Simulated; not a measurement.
# Collinear magnetic orders of LaFe2Ge2, part 2 of 2

Does LaFe2Ge2 prefer parallel or opposed moments?

Plane-wave spin-polarised DFT; first run at PBEsol; each input names its own settings.

So far, largest site moment (μB): step 2 (order 1, typed as ferro ++) 2.33; step 3 (run 2 (antiferro +−)) 2.01; step 4 (order 3, typed as antiferro q=(0,1/2,0) +−+−) 2.05.

In doubt: couplings from runs with rigid moments are approximate, which bears on exchange couplings and what follows from them.

## (5) Start 4: antiferro q=(1/2,1/2,1/2) +−+−

Level of this step: PBEsol; plane-wave spin-polarised DFT, collinear, PAW, self-consistent single point; PAW set soft_1.

The density is converged from the given moments; the state reached depends on that start.

This order needs a doubled cell of 10 atoms.

This run holds the same structure in another cell (a 6.192 → 12.385 Å, b 12.385 → 10.958 Å, c 6.192 → 4.081 Å, α 141.5 → 90.0°, β 141.5 → 70.8°, γ 55.6 → 27.8°).

The input, input.yaml:

```yaml
crystal:
  lattice:
    - [-4.0811734494, 4.0811734494, 10.9578765284]
    - [0.0, 0.0, 10.9578765284]
    - [0.0, 4.0811734494, 0.0]
  atoms:
    - { symbol: La, position: [0.0, 0.0, 0.0] }
    - { symbol: La, position: [0.5, 0.0, 0.0] }
    - { symbol: Fe, position: [0.0, 0.25, 0.5], spin: 2.8 }
    - { symbol: Fe, position: [0.5, 0.25, 0.5], spin: -2.8 }
    - { symbol: Fe, position: [0.5, 0.75, 0.5], spin: 2.8 }
    - { symbol: Fe, position: [0.0, 0.75, 0.5], spin: -2.8 }
    - { symbol: Ge, position: [0.0, 0.62101412, 0.0] }
    - { symbol: Ge, position: [0.5, 0.62101412, 0.0] }
    - { symbol: Ge, position: [0.0, 0.37898588, 0.0] }
    - { symbol: Ge, position: [0.5, 0.37898588, 0.0] }
magnetization:
  spin_polarized: true
kpoints:
  mp_grid: { grid: [7, 14, 14] }
hamiltonian:
  xc: pbesol
  pseudopotentials: { kind: paw, paw: { folder: soft_1 }, xc_functional: pbe }
scf:
  occupations: { method: fermi_dirac, width: 0.1 }
  lower_state_search: "off"
checkpoint:
  write: ground.run
  compress: false
  write_wavefunctions: false
  write_every: 100000
```

Started as:

```sh
dft run input.yaml --threads 4 --pin off --max-ram 8192MiB --backend cpu --events-out ev --progress --plain --runs-dir out
```

Numbers of over 12 decimals in the logs are rounded to 6 here.

Output:

```text
[...]
Crystal: 10 atoms, lattice volume = 182.514 Å³
Basis set: ecut = 420 eV, 3589 PW (Γ)
Bands: 92, of which v1, the nominal top of the filled ones, is band 71 counted from 1 (70 counted from 0)
Symmetry: 16 space group operations
[...]
k-points: 144 of 1372
[...]
Starting moments: Σ|m| = 11.2 μB on 4 of 10 sites
[...]
Free energy (F): -47136.713145 eV
[...]
Internal energy: -47136.418470 eV  (E = F + TS)
E sigma→0 (E₀):  -47136.565808 eV
Entropy (-TS):   -0.294676 eV (-29.468 meV/atom)
Fermi energy:    13.363797 eV
[...]
[key lines of the parts left out:]
SCF converged after 17 iterations
Magnetization: 0.0000 μB (71.0000 up, 71.0000 down)
```

It took 64 s on 4 threads of Arm Neoverse V2, shared host; peak memory 2.7 GiB; 4.2 min of CPU time.

The run ends antiferromagnetic, with moments up to 2.26 μB, 2.60 meV an atom above the first run in free energy.

## (6) Order 5, typed as antiferro q=(1/2,1/2,1/2) +−−+

The cell is doubled to 10 atoms to hold this order.

Edit input.yaml of step 5 so:

```diff
@@ -10,4 +10,4 @@
     - { symbol: Fe, position: [0.5, 0.25, 0.5], spin: -2.8 }
-    - { symbol: Fe, position: [0.5, 0.75, 0.5], spin: 2.8 }
-    - { symbol: Fe, position: [0.0, 0.75, 0.5], spin: -2.8 }
+    - { symbol: Fe, position: [0.5, 0.75, 0.5], spin: -2.8 }
+    - { symbol: Fe, position: [0.0, 0.75, 0.5], spin: 2.8 }
     - { symbol: Ge, position: [0.0, 0.62101412, 0.0] }
```

Output:

```text
[...]
Crystal: 10 atoms, lattice volume = 182.514 Å³
Basis set: ecut = 420 eV, 3589 PW (Γ)
Bands: 92, of which v1, the nominal top of the filled ones, is band 71 counted from 1 (70 counted from 0)
Symmetry: 16 space group operations
[...]
k-points: 144 of 1372
[...]
Starting moments: Σ|m| = 11.2 μB on 4 of 10 sites
[...]
Free energy (F): -47136.687675 eV
[...]
Internal energy: -47136.298861 eV  (E = F + TS)
E sigma→0 (E₀):  -47136.493268 eV
Entropy (-TS):   -0.388814 eV (-38.881 meV/atom)
Fermi energy:    13.340580 eV
[...]
[key lines of the parts left out:]
SCF converged after 18 iterations
Magnetization: 0.0000 μB (71.0000 up, 71.0000 down)
```

Wall time 63 s (4 threads); peak memory 2.7 GiB.

The run ends antiferromagnetic, with moments up to 2.14 μB, 5.15 meV an atom above the first run in free energy.

## (7) The states side by side

Lowest of the starts tried; no proof of the ground state. Ranking, by row:

| typed order | final state | order kept | energy over the lowest (meV an atom) | energy (meV a magnetic atom) | largest moment (μB) | net moment (μB a cell) | atoms |
| --- | --- | --- | --- | --- | --- | --- | --- |
| ferro ++ | ferromagnetic | yes | 0 | 0 | 2.333 | 4.611 | 5 |
| antiferro q=(1/2,1/2,1/2) +-+- | antiferromagnetic | yes | 2.605 | 6.512 | 2.263 | 0 | 10 |
| antiferro q=(0,1/2,0) +-+- | antiferromagnetic | yes | 4.233 | 10.58 | 2.046 | 0 | 10 |
| antiferro q=(1/2,1/2,1/2) +--+ | antiferromagnetic | yes | 5.152 | 12.88 | 2.136 | 0 | 10 |
| antiferro +- | antiferromagnetic | yes | 24.53 | 61.33 | 2.01 | 0 | 5 |

## (8) Do the couplings give these energies?

Couplings from a run on the lowest state (rigid moments), the nearest shells, then any above a tenth of the largest J:

| pair | distance (Å) | mean J (meV) | range within the shell (meV) |
| --- | --- | --- | --- |
| Fe–Fe | 2.89 | 20.0 | 0 |
| Fe–Fe | 4.08 | -3.56 | 0 |
| Fe–Fe | 5.48 | -0.845 | 0 |
| Fe–Fe | 5.77 | -0.453 | 0 |
| Fe–Fe | 6.19 | -0.935 | 0 |
| Fe–Fe | 6.45 | -0.107 | 0 |
| Fe–Fe | 6.83 | 1.61 | 1.4 |
| Fe–Fe | 7.96 | 0.0546 | 0 |

With E = −Σ J e·e over ordered pairs, summed pair by pair out to 11.76 Å, the orders cost (meV a magnetic atom):

| typed order | self-consistent | from the couplings |
| --- | --- | --- |
| ferro ++ | 0.0 | 0.0 |
| antiferro q=(1/2,1/2,1/2) +-+- | 6.5 | 7.7 |
| antiferro q=(0,1/2,0) +-+- | 10.6 | 68.1 |
| antiferro q=(1/2,1/2,1/2) +--+ | 12.9 | 133.7 |
| antiferro +- | 61.3 | 174.9 |

## (9) What came out

```
lowest state found                : ferromagnetic (typed ferro ++)
largest site moment in that state : 2.33 μB
net moment a cell in that state   : 4.61 μB
next state                        : antiferromagnetic, 6.51 meV a magnetic atom higher
```

**Reading.** Of the runs that finished, the ferromagnetic state from the start «ferro ++» lies lowest, with moments up to 2.33 μB, 6.5 meV a magnetic atom below the next, an antiferromagnetic state. The couplings rank the orders as the self-consistent runs do, but miss their sizes by more than the largest.

To bear in mind: Only free energies at a smearing of 0.1 eV are compared; with states at the Fermi level the differences shift at zero width. Only 5 distinct collinear end states were compared; further patterns, canted and longer-period orders are not in the ranking. The cell is a computed entry of a database, at its computed volume; whether it is the phase that this substance takes at low temperature was not checked, so the results belong to this structure alone. The program's own search for lower states was off in the run that this rests on.

[Logs and program files are shortened in this print: banners, set-up blocks, solver, clock and traceback lines can be left out without a mark of their own.]

[Logs are printed without paths, hosts, clocks, repeated set-up lines and the standing remarks that a program may print on its own settings, such as how far it seeks lower states.]

[Hosts, paths, dates, database ids (printed as entryN), source tags and the programs' standing remarks are cut or masked in the printed files.]

[Where a cell is said to come from a database of computed structures, the database is the Materials Project.]
